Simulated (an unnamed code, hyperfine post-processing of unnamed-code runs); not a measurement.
# From spin density to shift: 31P in LiFePO4

A spin-polarised calculation (DFT, PBEsol+U, plane-wave PAW, default files (PAW set soft_2), collinear spin, scalar-relativistic; the unnamed code) with all Fe moments parallel (S = 2 each) puts a spin density ρ↑ − ρ↓ of 0.3189 e/Å³, counted along the moments, at one P nucleus (6 Fe through links of 128° (6)). Take g = 2, spin-only moments and Θ = 0 K (a pure Curie law); γ/2π of 31P is 17.2515 MHz/T.

**Task.** Find the contact field, the hyperfine constant and the contact shift at 298 K and 400 K, supposing that the crystal is a paramagnet with these local moments at both.

1. A spin density ρ_s carries a moment density μB ρ_s, and the contact field is B_c = (2μ₀/3) μB ρ_s. For 1 e/Å³ that is 7.769 T, so B_c = 2.478 T.

2. With H = A S·I summed over the ions, A = γB_c/(2πS) = 17.2515 × 2.478 / 2 = 21.4 MHz.

3. In a field B0 the paramagnet reaches only a fraction of saturation, M/M_sat = g μB (S + 1) B0 / [3 k_B (T − Θ)]. At 298 K this is 4.5081e-03 per tesla, or 2.12 % at 4.7 T.

4. The shift is that fraction of B_c over B0, so B0 drops out: δ = 2.478 × 4.5081e-03 × 10⁶ = 11200 ppm at 298 K.

5. At 400 K it scales by (298 − Θ)/(400 − Θ) = 0.745, to 8320 ppm.

6. The sign says that the spin at the nucleus is parallel to the Fe moments, as where half-filled orbitals delocalise onto the site. Over this level and the 2 others of the session's ladder with the same moment and an open gap (any hybrids aside), the field runs from 1.99 to 2.50 T. Spin flips in this cell gave a rough Θ of -79 K, not relied on, which would scale the first shift by 0.79. Orbital and pseudocontact parts are not included.

The run (unnamed code, SCF and fields at the nuclei, PBEsol+U, spin-polarised, LiFePO4, 28 atoms, k-mesh 4×4×3, cutoff 420 eV) took 63 s on 4 threads of Arm Neoverse V1, shared host.

[Hosts, paths, dates, database ids (printed as entryN), source tags and the programs' standing remarks are cut or masked in the printed files.]
